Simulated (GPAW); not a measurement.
**Second-order optical response of GaP**

Aim: the second-order susceptibility of GaP, which has no centre of inversion.

Program: GPAW 26.7.0. Level of theory: DFT, LDA, plane-wave PAW (GPAW data sets), scalar-relativistic, independent-particle second-harmonic generation. Results are calculated unless marked as measured.

## 1. Starting point

It takes space group F-43m (No. 216, cubic). Conventional cell: a = 5.451 Å, b = 5.451 Å, c = 5.451 Å, α = 90.00°, β = 90.00°, γ = 90.00°. Nearest to Ga lie 4 P at 2.36 Å. Nearest to P lie 4 Ga at 2.36 Å. Farther neighbours are not listed.

Structure file:

```
Ga P
1.0
     0.00000    2.72525    2.72525
     2.72525    0.00000    2.72525
     2.72525    2.72525    0.00000
Ga P
1 1
Direct
  0.00000 0.00000 0.00000
  0.75000 0.75000 0.75000
```

## 2. Ground state

The self-consistent density comes first; it also tells whether there is a gap, which decides the occupations and the need for a Drude term.

This step: DFT, LDA, plane-wave PAW (GPAW data sets), scalar-relativistic, ground state (GPAW 26.7.0).

The input, gs.py:

```python
from ase import Atoms
from ase.dft.bandgap import bandgap
from gpaw import GPAW, PW, FermiDirac

atoms = Atoms(['Ga', 'P'],
              cell=[[0.000000000000, 2.725250000000, 2.725250000000],
                    [2.725250000000, 0.000000000000, 2.725250000000],
                    [2.725250000000, 2.725250000000, 0.000000000000]],
              scaled_positions=[[0.000000000000, 0.000000000000, 0.000000000000],
                                [0.750000000000, 0.750000000000, 0.750000000000]],
              pbc=[True, True, True])
atoms.calc = GPAW(mode=PW(500), xc='LDA', kpts={'size': (7, 7, 7), 'gamma': True},
                  occupations=FermiDirac(0.05), maxiter=150, txt='gs.txt')
print('energy (eV)', atoms.get_potential_energy())
print('Fermi level (eV)', atoms.calc.get_fermi_level())
print('valence electrons', atoms.calc.get_number_of_electrons())
print('gap (eV)', bandgap(atoms.calc, output=None)[0])
print('direct gap (eV)', bandgap(atoms.calc, direct=True, output=None)[0])
atoms.calc.write('gs.gpw')
```

Launch:

```console
$ OMP_NUM_THREADS=1 python gs.py
```

Numbers of over 12 decimals in the logs are rounded to 6 here.

The log of the run:

```text
__  _  _
 | _ |_)|_||  |
 |__||  | ||/\| - 26.7.0

Versions:
  Python: 3.12.14
  ASE:    3.29.0
  Numpy:  2.5.5
  Scipy:  1.18.1
  Libxc:  7.0.0

Input parameters:
  mode=PW(ecut=500.0),
  kpts=MonkhorstPack(size=(7, 7, 7), gamma=True),
  maxiter=150,
  occupations=Occupations(name='fermi-dirac', width=0.05, fixmagmom=False),
  xc=XC(name='LDA')

Diagonalizing LCAO Hamiltonian
Converting LCAO to pw mode

[...]
|          6 |         8.546 |     0.000 |
|          7 |         8.546 |     0.000 |

Gap: 1.461 eV
Transition (v -> c):
  (s=0, k=0, n=3, [0.00, 0.00, 0.00]) -> (s=0, k=16, n=4, [0.43, 0.43, 0.00])
Direct/indirect transitions are different
Direct gap: 1.686 eV
Transition at: (s=0, k=0, n=3, [0.00, 0.00, 0.00])

--- standard output ---
energy (eV) -10.356880
Fermi level (eV) 5.424220
valence electrons 8.0
gap (eV) 1.460947
direct gap (eV) 1.686403
[key lines of the parts left out:]
Converged in 8 steps
Free energy:     -10.356880
dipole moment: (-10.875688, -10.875688, -10.875688)  # |e|*Ang
```

The job ended after 3.6 s (1 thread of Arm Neoverse V1, shared host; peak memory 0.12 GiB).

Numbers from this step:

| Property | Result |
| --- | --- |
| energy | -10.36 eV |
| Fermi energy | 5.424 eV |
| gap on the k-mesh | 1.461 eV |
| direct gap on the mesh | 1.686 eV |
| electrons | 8 |

There is a gap, 1.46 eV on this mesh (points off the mesh can give less).

## 3. Momentum matrix elements

First the matrix elements, on the mesh without point-group folding.

This step: DFT, LDA, plane-wave PAW (GPAW data sets), scalar-relativistic, bands at fixed density, momentum matrix elements (GPAW 26.7.0).

The input, nlo.py:

```python
from ase.dft.bandgap import bandgap
from gpaw import GPAW, FermiDirac
from gpaw.nlopt.matrixel import make_nlodata

calc = GPAW('gs.gpw').fixed_density(kpts={'size': (10, 10, 10), 'gamma': False}, nbands=20, convergence={'bands': 14},
                                    occupations=FermiDirac(0.001), symmetry={'point_group': False, 'time_reversal': True}, txt='nlo.txt')
print('gap (eV)', bandgap(calc, output=None)[0])
print('direct gap (eV)', bandgap(calc, direct=True, output=None)[0])
print('top band over the Fermi level (eV)', min(calc.get_eigenvalues(kpt=k)[13] for k in range(len(calc.get_ibz_k_points()))) - calc.get_fermi_level())
calc.write('nlo.gpw', mode='all')
make_nlodata('nlo.gpw', ni=0, nf=14).write('mml.npz')
```

Launch:

```console
$ OMP_NUM_THREADS=1 python nlo.py
```

The log of the run:

```text
Diagonalizing LCAO Hamiltonian
Converting LCAO to pw mode
convergence criteria:
- Maximum integral of absolute [eigenst]ate change: 4e-08 eV^2 / valence electron
maximum number of iterations: 150

SCF iterations
|iter     |      energy | eigst |  dens |
|iter:   1||             | +2.45 |       |
|iter:   2||             | +1.02 |       |
|iter:   3||             | -1.39 |       |
|iter:   4||             | -3.20 |       |
|iter:   5||             | -5.10 |       |
|iter:   6||             | -6.70 |       |
|iter:   7||             | -7.67c|       |
SCF steps: 7
  __  _  _
[...]
Versions:
  Python: 3.12.14
  ASE:    3.29.0
  Numpy:  2.5.5
  Scipy:  1.18.1
  Libxc:  7.0.0

Input parameters:
  mode=PW(ecut=500.0),
  convergence={'bands': 14},
  gpts=array([20, 20, 20]),
  kpts=MonkhorstPack(size=(10, 10, 10), gamma=False),
  maxiter=150,
  nbands=20,
  occupations=Occupations(name='fermi-dirac', width=0.001, fixmagmom=False),
  parallel={},
  symmetry=Symmetry(point_group=False),
  xc=XC(name='LDA')

--- standard output ---
gap (eV) 1.601663
direct gap (eV) 2.002130
top band over the Fermi level (eV) 11.832529
At least 0.01 GB of memory is required on master.
Calculating momentum matrix elements for spin channel 0.
4.891872s |----------------------------------------| Time: 2.371s
```

Wall time 89 s (1 thread); peak memory 0.45 GiB.

This step gave:

| Quantity | Value |
| --- | --- |
| direct gap on the mesh | 2.002 eV |

## 4. Second-harmonic generation

χ(2) couples two photons to one and vanishes in a crystal with a centre of inversion.

This step: DFT, LDA, plane-wave PAW (GPAW data sets), scalar-relativistic, independent-particle second-harmonic generation (GPAW 26.7.0).

The input, shg.py:

```python
import numpy as np
from gpaw.mpi import world
from gpaw.nlopt.basic import NLOData
from gpaw.nlopt.shg import get_shg

nlodata = NLOData.load('mml.npz', comm=world)
w = np.linspace(0.05, 6, 121)
for pol in ['xyz']:
    x = get_shg(nlodata, freqs=w, eta=0.1, pol=pol, eshift=0, gauge='lg', out_name=f'shg_{pol}.npy')
    np.savetxt(f'shg_{pol}.txt', np.c_[w, x[1].real * 1e12, x[1].imag * 1e12], fmt='%.5g', header='eV, Re and Im chi(2) in pm/V')
```

Launch:

```console
$ OMP_NUM_THREADS=1 python shg.py
```

The log of the run:

```text

--- standard output ---
Calculating SHG spectrum (in 1 cores).
Calculation in the lg gauge for element xyz.
At least 26.92 MB of memory is required.
15.064240s |----------------------------------------| Time: 7.431s
```

The job ended after 8.2 s (1 thread; peak memory 0.1 GiB).

Numbers from this step:

| Property | Result |
| --- | --- |
| largest chi(2) component at low energy | 137.2 pm/V |
| largest chi(2) at a resonance | 583.4 pm/V |

|χ(2)(−2ω;ω,ω)|, xyz against pump photon energy:

```csv
pump photon energy (eV),"|χ(2)(−2ω;ω,ω)|, xyz (pm/V)"
0.2,140
0.4,152
0.6,176
0.8,224
1.0,288
1.2,415
1.4,505
1.6,578
1.8,520
2.0,345
2.2,578
2.4,462
2.6,462
2.8,443
3.0,238
3.2,64.3
3.4,90.5
3.6,87.1
3.8,73.0
4.0,134
4.2,188
4.4,203
4.6,224
4.8,72.0
5.0,25.1
5.2,9.47
5.4,61.0
5.6,36.6
5.8,12.3
6.0,11.7
```

## 5. Shift current

The shift current is the intrinsic part of the bulk photovoltaic effect.

This step: DFT, LDA, plane-wave PAW (GPAW data sets), scalar-relativistic, independent-particle shift current (GPAW 26.7.0).

The input, shift.py:

```python
import numpy as np
from gpaw.mpi import world
from gpaw.nlopt.basic import NLOData
from gpaw.nlopt.shift import get_shift

nlodata = NLOData.load('mml.npz', comm=world)
w = np.linspace(0.0, 8, 121)
for pol in ['xyz']:
    x = get_shift(nlodata, freqs=w, eta=0.2, pol=pol, eshift=0, Etol=0.01, out_name=f'shift_{pol}.npy')
    np.savetxt(f'shift_{pol}.txt', np.c_[w, x[1].real * 1e6], fmt='%.5g', header='eV, sigma in uA/V^2')
```

Launch:

```console
$ OMP_NUM_THREADS=1 python shift.py
```

The log of the run:

```text

--- standard output ---
Calculating shift current (in 1 cores).
Calculation for element xyz.
At least 26.92 MB of memory is required.
1.105189s |----------------------------------------| Time: 0.449s
```

Wall time 1.2 s (1 thread); peak memory 0.1 GiB.

This step gave:

```
largest shift conductivity in size : 53.09 uA/V²
```

Table of shift-current conductivity, xyz by photon energy:

photon energy (eV), shift-current conductivity, xyz (uA/V²) and a bar:
```
      0.0        0.0 
      0.5        0.4 
      1.0        0.9 #
      1.5        1.9 #
      2.0        6.6 #####
      2.5       14.8 ##########
      3.0       36.8 #########################
      3.5       30.7 #####################
      4.0       40.9 ############################
      4.5       43.5 ##############################
      5.0       37.3 ##########################
      5.5       20.5 ##############
      6.0       21.3 ###############
      6.5       16.3 ###########
      7.0       13.6 #########
      7.5       10.0 #######
      8.0        6.8 #####
```

## 6. Scissors in SHG of 1 eV

The gap is opened by hand; the transitions move up and the static response falls.

This step: DFT, LDA, plane-wave PAW (GPAW data sets), scalar-relativistic, independent-particle second-harmonic generation (GPAW 26.7.0).

The input, shg.py:

```python
import numpy as np
from gpaw.mpi import world
from gpaw.nlopt.basic import NLOData
from gpaw.nlopt.shg import get_shg

nlodata = NLOData.load('mml.npz', comm=world)
w = np.linspace(0.05, 6, 121)
for pol in ['xyz']:
    x = get_shg(nlodata, freqs=w, eta=0.1, pol=pol, eshift=1, gauge='lg', out_name=f'shg_{pol}.npy')
    np.savetxt(f'shg_{pol}.txt', np.c_[w, x[1].real * 1e12, x[1].imag * 1e12], fmt='%.5g', header='eV, Re and Im chi(2) in pm/V')
```

Launch:

```console
$ OMP_NUM_THREADS=1 python shg.py
```

The log of the run:

```text

--- standard output ---
Calculating SHG spectrum (in 1 cores).
Calculation in the lg gauge for element xyz.
At least 26.92 MB of memory is required.
15.018821s |----------------------------------------| Time: 7.455s
```

It took 8.2 s on 1 thread; peak memory 0.1 GiB.

Read-outs, printed or worked out from the files:

```
largest chi(2) component at low energy : 74.76 pm/V
largest chi(2) at a resonance          : 439.6 pm/V
```

|χ(2)(−2ω;ω,ω)|, xyz against pump photon energy:

pump photon energy (eV), |χ(2)(−2ω;ω,ω)|, xyz (pm/V) and a bar:
```
      0.2         76 ####
      0.4         79 ####
      0.6         85 #####
      0.8         95 #####
      1.0        110 #######
      1.2        137 #########
      1.4        190 ############
      1.6        227 ###############
      1.8        395 ###########################
      2.0        394 ###########################
      2.2        386 ###########################
      2.4        433 ##############################
      2.6        348 ########################
      2.8        388 ###########################
      3.0        355 ########################
      3.2        381 ##########################
      3.4        324 ######################
      3.6        175 ###########
      3.8        132 ########
      4.0         97 ######
      4.2         61 ###
      4.4         92 #####
      4.6        101 ######
      4.8        140 #########
      5.0        195 #############
      5.2        125 ########
      5.4         90 #####
      5.6        110 #######
      5.8         28 #
      6.0         19
```

The low-energy χ(2) xyz goes from 137 to 74.8 pm/V, at about the same cost with the bands' step included (this step alone took 8.2 s, against 8.2 s).

## 7. Outcome

```yaml
largest_chi_2_component_at_low_energy_second_harmonic_generation_xyz: 137 pm/V
largest_shift_conductivity_in_size_shift_current: 53.1 uA/V²
largest_chi_2_component_at_low_energy_scissors_in_shg_of_1_ev_xyz: 74.8 pm/V
```

χ(2) at low energy, read on the largest component that both runs hold, moves in “scissors in SHG of 1 eV” (-45 %). The largest component at low energy is 137 pm/V; the highest resonance of the components run reaches 583 pm/V on the program's fine grid, a height that hangs on mesh and broadening. Heights and fine structure depend on the k-mesh and the broadening typed. These are independent-particle sums without local fields or excitons; the scissors shift is typed, and χ(2) falls as the gap grows.

[Machine, clock and banner lines and Python warnings are left out of the logs.]

[Logs are printed without paths, hosts, clocks, repeated set-up lines and the standing remarks that a program may print on its own settings, such as how far it seeks lower states.]

[Hosts, paths, dates, database ids (printed as entryN), source tags and the programs' standing remarks are cut or masked in the printed files.]
